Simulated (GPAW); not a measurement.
Two runs on SiC (Moissanite).

Symmetry: P6_3mc, No. 186, hexagonal system. The conventional cell has a = 3.076 Å, b = 3.076 Å, c = 5.048 Å, α = 90.00°, β = 90.00°, γ = 120.00°. Si has 4 C at 1.87 to 1.94 Å nearest. Nearest to C lie 4 Si at 1.87 to 1.94 Å. Farther neighbours are not listed.

```xyz
4
Lattice="3.0760 0.0000 0.0000 -1.5380 2.6639 0.0000 0.0000 0.0000 5.0480" Properties=species:S:1:pos:R:3 pbc="T T T"
Si    0.0000    1.7759    0.0000
Si    1.5380    0.8880    2.5240
C     0.0000    1.7759    1.9435
C     1.5380    0.8880    4.4675
```

The cell and positions come from the Crystallography Open Database and are kept as given unless a step says otherwise.

The first (GPAW, G0W0 on PBE, PAW, 3×3×4 mesh, 93 bands, screening to 100 eV, Godby-Needs plasmon pole) moved the gap on the mesh from 2.31 eV to 2.87 eV.

**Question.** What gap does the second give (GPAW, G0W0 on PBE, PAW, 3×3×4 mesh, 93 bands, screening to 100 eV, multipole)?

2.90 eV, that is +0.03 eV from the first. These two treatments agree here; that need not hold for other pole counts or grids.

These stock PAW sets were not made for GW.

In the G0W0 run levels were corrected at 3 k points alone, so a gap called «on the mesh» is the least over those, and an edge elsewhere would be missed.

Measured cost of this study's runs, whether or not they are used above (GPAW, PBE, SiC, 4 atoms, k-mesh 3×3×4, cutoff 600 eV), all on 4 MPI ranks of Arm Neoverse V1, shared host:

| run | bands | screening cutoff | frequencies | wall time |
| --- | --- | --- | --- | --- |
| states at fixed density | 103 | – | – | 12 s |
| G0W0 | 93 | 100 eV | plasmon pole | 19 s |
| G0W0 | 93 | 100 eV | – | 24 s |

Each time is that of one step. Some steps read the files of earlier runs, which need not all be listed here.

[Paths, hosts, dates, memory and timing lines, banners, echoed tables and standing remarks are left out of the program output.]

[Logs are printed without paths, hosts, clocks, repeated set-up lines and the standing remarks that a program may print on its own settings, such as how far it seeks lower states.]

[Runs of the session that timed out or met a known fault of the program may be left out.]

[Hosts, paths, dates, database ids (printed as entryN), source tags and the programs' standing remarks are cut or masked in the printed files.]
